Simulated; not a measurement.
# TlBr (Pm-3m): phonons at finite temperature, part 2 of 2

Wanted: self-consistent phonon frequencies, thermal pressure and a stability verdict for TlBr.

DFT LDA, scalar-relativistic, plane waves, PAW.

So far. Step 2 (A first coarse run): The start is under -2.6 GPa at this level and looks like an insulator or semiconductor on this mesh. Step 5 (Relaxing to small residual forces and stress): The residual pressure is -0.0086 GPa, small enough for phonons. The relaxed cell has a = 3.840 Å (conventional setting).

### Step 6. Self-consistent phonons

Displacements are drawn from a Gaussian whose width depends on temperature, the forces on them update the Gaussian until it is self-consistent, and the free energy's curvature decides stability.

input.yaml

```yaml
crystal:
  lattice:
    - [3.8395932552, 0.0, 0.0]
    - [0.0, 3.8395932552, 0.0]
    - [0.0, 0.0, 3.8395932552]
  atoms:
    - { symbol: Tl, position: [0.0, 0.0, 0.0] }
    - { symbol: Br, position: [0.5, 0.5, 0.5] }
kpoints:
  mp_grid: { grid: [6, 6, 6] }
hamiltonian:
  xc: lda
scf:
  occupations: { method: fixed }
output:
  stress: true
  eigenvalues: true
phonons:
  method: fd
  dielectric: false
  supercell: [3, 3, 3]
  temperatures: { t_max: 1000, t_step: 50 }
  qpath:
    path:
      - [[0.0, 0.0, 0.0], [0.0, 0.5, 0.0], [0.5, 0.5, 0.0], [0.0, 0.0, 0.0], [0.5, 0.5, 0.5], [0.0, 0.5, 0.0]]
      - [[0.5, 0.5, 0.0], [0.5, 0.5, 0.5]]
    npoints: 10
  self_consistent:
    temperatures: [100.0, 300.0]
    max_frames: 128
    max_frequency_error: 2.0
```

Started as:

```bash
$ dft run input.yaml --threads 18 --pin off --max-ram 92160MiB --backend cuda --events-out ev --progress --plain --runs-dir out
```

Numbers of over 12 decimals in the logs are rounded to 6 here.

What it wrote:

```text
[...]
Crystal: 54 atoms, lattice volume = 1528.338 Å³
Basis set: ecut = 420 eV, 29855 PW (Γ)
Bands: 324, of which v1, the nominal top of the filled ones, is band 270 counted from 1 (269 counted from 0)
Symmetry: 1296 space group operations
k-points: 4 of 8
[...]
SCF iter   1: F=—  HF=-373731.979526 eV  |F-HF|=—  |Δ(HF+E_count)|=         —  Δρ=2.67e-8  dr2=9.50e-12  ethr=1.00e-12  ⟨swp⟩=3.0  Hψ=3234  notcnv=0
[...]
SCF iter   2: F=-373731.979526 eV  HF=-373731.979526 eV  |F-HF|=0.00e0  |Δ(HF+E_count)|=  1.16e-10  Δρ=1.12e-8  dr2=8.58e-13  ethr=1.00e-12  ⟨swp⟩=4.0  Hψ=3631  notcnv=0
SCF 1 converged in 2 iterations: F = -373731.979526 eV  dr2 = 8.58e-13
[...]
Symmetry: 6 space group operations
[...]
SCF 2 converged in 7 iterations: F = -373731.979522 eV  dr2 = 3.12e-12
[...]
k-points: 6 of 8
[...]
SCF 3 converged in 7 iterations: F = -373731.979521 eV  dr2 = 1.64e-12
[...]
── the supercell at rest and the probe, ahead of the frames of phonons at temperature ──
[...]
SCF 1 converged in 7 iterations: F = -373731.979526 eV  dr2 = 3.50e-9
[...]
SCF 2 converged in 8 iterations: F = -373731.978672 eV  dr2 = 1.31e-9
[...]
── population 1 of phonons at temperature: 8 frames at 300 K, the first ──
── frame 1/8 of population 1 ──
concurrent solve slots: 4 of 6 are kept, ahead of what memory takes: no pass of the eigensolver takes more rounds on 4
[...]
SCF 1 converged in 8 iterations: F = -373729.299651 eV  dr2 = 5.13e-9
[...]
── frame 2/8 of population 1 ──
[...]
SCF 1 converged in 8 iterations: F = -373729.357079 eV  dr2 = 3.53e-9
── frame 3/8 of population 1 ──
[...]
SCF 1 converged in 8 iterations: F = -373729.479506 eV  dr2 = 4.44e-9
[...]
── frame 4/8 of population 1 ──
[...]
SCF 1 converged in 8 iterations: F = -373729.058574 eV  dr2 = 4.07e-9
── frame 5/8 of population 1 ──
[...]
SCF 1 converged in 8 iterations: F = -373729.705031 eV  dr2 = 3.41e-9
[...]
SCF 1 converged in 8 iterations: F = -373729.625395 eV  dr2 = 4.70e-9
[...]
SCF 1 converged in 8 iterations: F = -373729.437021 eV  dr2 = 3.60e-9
[...]
SCF 1 converged in 8 iterations: F = -373729.831872 eV  dr2 = 3.40e-9
[...]
SCF 1 converged in 8 iterations: F = -373730.031772 eV  dr2 = 3.72e-9
[...]
SCF 1 converged in 8 iterations: F = -373730.035770 eV  dr2 = 3.17e-9
[...]
SCF 1 converged in 8 iterations: F = -373730.341070 eV  dr2 = 3.49e-9
[...]
SCF 1 converged in 8 iterations: F = -373730.407820 eV  dr2 = 3.03e-9
[...]
SCF 1 converged in 8 iterations: F = -373729.817784 eV  dr2 = 4.76e-9
[...]
SCF 1 converged in 8 iterations: F = -373729.663939 eV  dr2 = 4.83e-9
[...]
SCF 1 converged in 8 iterations: F = -373730.219235 eV  dr2 = 4.58e-9
[...]
SCF 1 converged in 8 iterations: F = -373730.324562 eV  dr2 = 3.61e-9
[...]
SCF 1 converged in 8 iterations: F = -373731.392486 eV  dr2 = 1.01e-9
[...]
SCF 1 converged in 8 iterations: F = -373731.381709 eV  dr2 = 1.99e-9
[...]
SCF 1 converged in 8 iterations: F = -373731.332310 eV  dr2 = 1.22e-9
[...]
SCF 1 converged in 8 iterations: F = -373731.359965 eV  dr2 = 1.68e-9
[...]
SCF 1 converged in 8 iterations: F = -373731.189213 eV  dr2 = 1.94e-9
[...]
SCF 1 converged in 8 iterations: F = -373731.170898 eV  dr2 = 2.31e-9
[...]
SCF 1 converged in 8 iterations: F = -373731.203488 eV  dr2 = 1.95e-9
[...]
SCF 1 converged in 8 iterations: F = -373731.234698 eV  dr2 = 1.80e-9
[...]
SCF converged after 2 iterations
[...]
46.38       53.23 ±  0.14       50.74 ±  0.19
            46.38       53.23 ±  0.14       50.74 ±  0.19
      q 0.0000 0.0000 0.3333, and 5 like it
            22.33       25.18 ±  0.04       23.68 ±  0.05
            22.33       25.18 ±  0.04       23.68 ±  0.05
            58.99       59.86 ±  0.09       58.33 ±  0.10
            61.65       65.12 ±  0.10       62.09 ±  0.13
            61.65       65.12 ±  0.10       62.09 ±  0.13
           115.24      117.13 ±  0.27      114.39 ±  0.36
      q 0.0000 0.3333 0.3333, and 11 like it
            21.04       24.88 ±  0.02       23.18 ±  0.05
            33.61       33.60 ±  0.03       33.24 ±  0.03
            53.06       54.45 ±  0.03       52.77 ±  0.06
            57.11       61.09 ±  0.08       57.94 ±  0.13
            69.68       75.17 ±  0.08       73.08 ±  0.10
            93.26       95.82 ±  0.12       92.99 ±  0.24
      q 0.3333 0.3333 0.3333, and 7 like it
            39.28       41.13 ±  0.05       39.78 ±  0.05
            39.28       41.13 ±  0.05       39.78 ±  0.05
            44.75       46.07 ±  0.05       44.80 ±  0.06
            78.05       81.91 ±  0.14       79.44 ±  0.14
            88.71       91.43 ±  0.03       88.75 ±  0.12
            88.71       91.43 ±  0.03       88.75 ±  0.12
  at 300 K
    the largest error of a frequency is 0.20 times what was asked for; the fitted model misses 3.7 % of the forces, every mode counted alike and far frames for less, of frames that it was not fitted to; the frames count as 8.5 of this Gaussian
    softest of the free energy's second derivatives: 25.02 ± 0.10 cm⁻¹ at q 0.0000 0.6667 0.0000; not told ahead of this temperature's last population
    the crystal stands in this phase at this temperature, as far as these wave vectors tell
    the ions' mean positions are those at rest
    free energy -13842.126259 ± 0.000132 eV a cell, of which vibrations -0.201091; entropy 111.646 ± 0.057 J/(mol·K) of cells
      by the supercell's own 159 modes alone, which lack the rigid motions: not to be laid beside figures on a mesh. There are none: the force constants hold no dipole–dipole term between the supercell's wave vectors
      the supercell's own free energy is the best Gaussian's, an upper bound on the crystal's: what lies beyond it on the fitted surface stands below, to be added
    pressure 1.0549 ± 0.0073 GPa; at rest 0.0163, so that the ions' motion makes +1.0386
      stress (GPa, positive in compression): xx 1.0549 ± 0.0073, yy 1.0549 ± 0.0073, zz 1.0549 ± 0.0073, yz 0.0000 ± 0.0000, xz 0.0000 ± 0.0000, xy 0.0000 ± 0.0000
[...]
beyond the Gaussian, in the hollow that it stands in and those that the ions reach from there, by exact statistics on the surface that is fitted to the frames (rings of 2 beads):
      free energy -0.004840 ± 0.000114 eV a cell
      leaving out a pair of frames, or group of many, changes the fitted energy by up to 0.10 k_B T, T the rings' temperature (one standard deviation); of these ± those of the frequencies lack the bias that few frames leave, and those of the mean squares the mean places' part of it
      pressure +0.1051 ± 0.0065 GPa; with it, by the rings' own mean, 1.1600 ± 0.0083, so that the ions' motion makes +1.1437: by the supercell's own 159 modes alone, as the Gaussian's
      mean square displacement, over the three axes, of site 0 from 0, Tl, the most changed: 0.08443 ± 0.00053 Å², of which +0.01526 beyond the Gaussian's
      softest frequency by how far the rings' centres move (above zero always: no sign of whether the crystal stands): 25.02 ± 0.13 cm⁻¹ at q 0.0000 0.0000 0.3333
    frequencies (cm⁻¹; below zero: imaginary; ±: error) of the harmonic crystal, of the Gaussian, of the free energy's second derivatives, each in its own ascending order
      q 0.0000 0.0000 0.0000
            46.38       61.04 ±  0.31       55.09 ±  0.45
            46.38       61.04 ±  0.31       55.09 ±  0.45
            46.38       61.04 ±  0.31       55.09 ±  0.45
      q 0.0000 0.0000 0.3333, and 5 like it
            22.33       28.42 ±  0.06       25.02 ±  0.10
            22.33       28.42 ±  0.06       25.02 ±  0.10
            58.99       61.29 ±  0.13       57.76 ±  0.18
            61.65       69.61 ±  0.13       62.80 ±  0.23
            61.65       69.61 ±  0.13       62.80 ±  0.23
           115.24      119.47 ±  0.46      113.43 ±  0.68
      q 0.0000 0.3333 0.3333, and 11 like it
            21.04       29.12 ±  0.08       25.31 ±  0.13
            33.61       33.68 ±  0.10       32.81 ±  0.14
            53.06       56.25 ±  0.12       52.46 ±  0.16
            57.11       66.10 ±  0.29       58.99 ±  0.65
            69.68       82.19 ±  0.15       77.00 ±  0.28
            93.26       99.56 ±  0.16       93.36 ±  0.23
      q 0.3333 0.3333 0.3333, and 7 like it
            39.28       43.51 ±  0.11       40.33 ±  0.16
            39.28       43.51 ±  0.11       40.33 ±  0.16
            44.75       47.96 ±  0.13       45.12 ±  0.24
            78.05       87.38 ±  0.08       81.51 ±  0.15
            88.71       95.18 ±  0.18       89.12 ±  0.34
            88.71       95.18 ±  0.18       89.12 ±  0.34
```

It took 50 s on 1 × NVIDIA GB200 with 18 threads of Arm Neoverse V2, shared host; peak memory 2.4 GiB; 9.7 min of CPU time.

This step gave:

| Property | Result |
| --- | --- |
| point group | m-3m |
| frames solved | 24 |
| pressure of the lattice at rest | 0.01633 GPa |

100 K; each column in its own order of rank; one wavevector of each set of like ones; translations left out; no LO-TO term. Modes at 100K, by row:

```csv
q1,q2,q3,rank,harmonic (cm⁻¹),gaussian (cm⁻¹),gaussian error (cm⁻¹),hessian (cm⁻¹),hessian error (cm⁻¹),path integral (cm⁻¹),path integral error (cm⁻¹)
0,0,0,1,46.4,53.2,0.1,50.7,0.2,50.7,0.2
0,0,0,2,46.4,53.2,0.1,50.7,0.2,50.7,0.2
0,0,0,3,46.4,53.2,0.1,50.7,0.2,50.7,0.2
0,0,0.3333,1,22.3,25.2,0,23.7,0.1,23.8,0.1
0,0,0.3333,2,22.3,25.2,0,23.7,0.1,23.8,0.1
0,0,0.3333,3,59,59.9,0.1,58.3,0.1,58.2,0.1
0,0,0.3333,4,61.7,65.1,0.1,62.1,0.1,62,0.2
0,0,0.3333,5,61.7,65.1,0.1,62.1,0.1,62,0.2
0,0,0.3333,6,115.2,117.1,0.3,114.4,0.4,114.3,0.3
0,0.3333,0.3333,1,21,24.9,0,23.2,0.1,23.3,0.1
0,0.3333,0.3333,2,33.6,33.6,0,33.2,0,33.2,0
0,0.3333,0.3333,3,53.1,54.5,0,52.8,0.1,52.7,0.1
0,0.3333,0.3333,4,57.1,61.1,0.1,57.9,0.1,57.9,0.1
0,0.3333,0.3333,5,69.7,75.2,0.1,73.1,0.1,73.1,0.1
0,0.3333,0.3333,6,93.3,95.8,0.1,93,0.2,92.8,0.2
0.3333,0.3333,0.3333,1,39.3,41.1,0,39.8,0.1,39.7,0.1
0.3333,0.3333,0.3333,2,39.3,41.1,0,39.8,0.1,39.7,0.1
0.3333,0.3333,0.3333,3,44.7,46.1,0.1,44.8,0.1,44.7,0
0.3333,0.3333,0.3333,4,78.1,81.9,0.1,79.4,0.1,79.4,0.2
0.3333,0.3333,0.3333,5,88.7,91.4,0,88.7,0.1,88.6,0.1
0.3333,0.3333,0.3333,6,88.7,91.4,0,88.7,0.1,88.6,0.1
```

300 K; each column in its own order of rank; one wavevector of each set of like ones; translations left out; no LO-TO term. Modes at 300K, by row:

```csv
q1,q2,q3,rank,harmonic (cm⁻¹),gaussian (cm⁻¹),gaussian error (cm⁻¹),hessian (cm⁻¹),hessian error (cm⁻¹),path integral (cm⁻¹),path integral error (cm⁻¹)
0,0,0,1,46.4,61,0.3,55.1,0.4,55.4,0.5
0,0,0,2,46.4,61,0.3,55.1,0.4,55.4,0.5
0,0,0,3,46.4,61,0.3,55.1,0.4,55.4,0.5
0,0,0.3333,1,22.3,28.4,0.1,25,0.1,25,0.1
0,0,0.3333,2,22.3,28.4,0.1,25,0.1,25,0.1
0,0,0.3333,3,59,61.3,0.1,57.8,0.2,57.1,0.2
0,0,0.3333,4,61.7,69.6,0.1,62.8,0.2,62,0.3
0,0,0.3333,5,61.7,69.6,0.1,62.8,0.2,62,0.3
0,0,0.3333,6,115.2,119.5,0.5,113.4,0.7,112.4,0.7
0,0.3333,0.3333,1,21,29.1,0.1,25.3,0.1,25.6,0.1
0,0.3333,0.3333,2,33.6,33.7,0.1,32.8,0.1,32.4,0.1
0,0.3333,0.3333,3,53.1,56.3,0.1,52.5,0.2,51.7,0.2
0,0.3333,0.3333,4,57.1,66.1,0.3,59,0.7,58.2,0.4
0,0.3333,0.3333,5,69.7,82.2,0.2,77,0.3,77.1,0.2
0,0.3333,0.3333,6,93.3,99.6,0.2,93.4,0.2,92.6,0.2
0.3333,0.3333,0.3333,1,39.3,43.5,0.1,40.3,0.2,40.1,0.2
0.3333,0.3333,0.3333,2,39.3,43.5,0.1,40.3,0.2,40.1,0.2
0.3333,0.3333,0.3333,3,44.7,48,0.1,45.1,0.2,44.9,0.2
0.3333,0.3333,0.3333,4,78.1,87.4,0.1,81.5,0.1,81,0.2
0.3333,0.3333,0.3333,5,88.7,95.2,0.2,89.1,0.3,88.2,0.2
0.3333,0.3333,0.3333,6,88.7,95.2,0.2,89.1,0.3,88.2,0.2
```

By temperature, by row:

```
T (K)  verdict  pressure (GPa)  error (GPa)  vibrational free energy (eV/cell)  entropy (J/mol-cell/K)  free energy beyond the Gaussian (eV/cell)  mean-square displacement of the first Tl, sum over three axes, rings (Å²)  rings doubtful
  100   stable          0.4362       0.0023                           -0.01171                   62.49                                   -6.83e-4                                                                    0.03117           false
  300   stable           1.055       0.0073                            -0.2011                   111.6                                   -0.00484                                                                    0.08443           false
```

The lowest frequency on the supercell's wavevectors (translations apart) by temperature:

| temperature (K) | harmonic (cm⁻¹) | gaussian (cm⁻¹) | hessian (cm⁻¹) | path integral (cm⁻¹) |
| --- | --- | --- | --- | --- |
| 100.0 | 21.0 | 24.9 | 23.2 | 23.3 |
| 300.0 | 21.0 | 28.4 | 25.0 | 25.0 |

Free-energy Hessian at 300 K, interpolated by phonopy, no LO-TO term. The phonon branches at the labelled points (cm⁻¹):

```
    point  branch 1  branch 2  branch 3  branch 4  branch 5  branch 6
        Γ         0         0         0        55        55        55
  halfway        21        21        42        60        60       100
        X        28        28        66        66        75       122
  halfway        26        35        54        60        76       102
        M        24        36        36        55        79        79
  halfway        20        24        54        60        75        95
        Γ         0         0         0        55        55        55
  halfway        33        33        50        79        79        84
        R        47        47        47       100       100       100
  halfway        35        37        47        70        85        96
        X        28        28        66        66        75       122
jump to M        24        36        36        55        79        79
  halfway        37        43        43        81        90        90
        R        47        47        47       100       100       100
```

The phonon branches as a text plot (rows in cm⁻¹):

```
    120 |     *****                                     **
    114 |                                             **
    108 |    *     *
    102 |   *       *                         **     *
     97 |                  ***               *  **  *          **
     91 |                 *   *            **    ***         **
     85 |  *         *                *******       *       *
     80 |            ******          *  ***       ** *    ** *
     74 | *    ******      *****      **              ****  *
     68 |      ***             *     *              **  **
     62 |*  ***  ****       **  ** **                   *  *
     57 |*** *     ******************                 **  *
     51 |                             ****           *
     45 |                 *   *           ***********        ****
     39 |   *        ** **           *    *       ***      ****
     34 |          ** *****    *        **          **    * *
     28 |  *  *******      *                          ******
     22 |   **       ****** ***    ** **
     17 | **                   ***
     11 |**                     **   *
      5 |*
     -1 |                         *
     -6 |                     *    **
    -12 |                      ***
         Γ      X      M          Γ            R        X|M     R
```

The highest branch reaches 122 cm⁻¹ on this path, at X. A branch goes imaginary (drawn negative), down to -14.9 cm⁻¹ between M and Γ, between computed points or near Γ, where interpolation can make such dips.

### Step 7. What came out

```yaml
100_k: stable; softest mode 23.2 cm⁻¹ (harmonic 21.0); pressure 0.436 GPa
300_k: stable; softest mode 25.0 cm⁻¹ (harmonic 21.0); pressure 1.05 GPa
```

In words: At fixed cell TlBr is judged stable at 100 K and stable at 300 K. The crystal is harmonically stable on these wavevectors; at fixed cell its lowest frequency is 21.0 cm⁻¹ in the harmonic picture and 25.0 cm⁻¹ from the free energy at 300 K. The free-energy curvature lies below the Gaussian's frequency because the cubic (bubble) term lowers it; of these two only the curvature can turn negative. Between the supercell's wavevectors the interpolated curvature still turns negative (15i cm⁻¹), which interpolation from a small supercell can cause. At 300 K the largest relative shift among harmonically stable modes above 20 cm⁻¹ that exceeds three times its error is at q = (0, 0.3333, 0.3333): 21 cm⁻¹ becomes 25.3 ± 0.1 cm⁻¹, matching modes by rank. The pressure column includes 0.016 GPa of the lattice at rest on the supercell's coarser k-mesh; in the Gaussian the ions' motion adds +1.04 GPa at 300 K, from the supercell's own modes alone. The cell is held fixed, the 54-atom supercell samples only its own wavevectors, and LO–TO splitting and linewidths are not included; the verdicts are statistical. The PAW files were made for PBE and are used here under another functional, for which the program regenerates the frozen cores. The cell of these runs is 10 % smaller in volume than the database cell; frequencies and all that rests on them shift with it.

[Logs are printed without paths, hosts, clocks, repeated set-up lines and the standing remarks that a program may print on its own settings, such as how far it seeks lower states.]

[Hosts, paths, dates, database ids (printed as entryN), source tags and the programs' standing remarks are cut or masked in the printed files.]

[A step with changed settings may run another functional than the one named; its input shows which.]
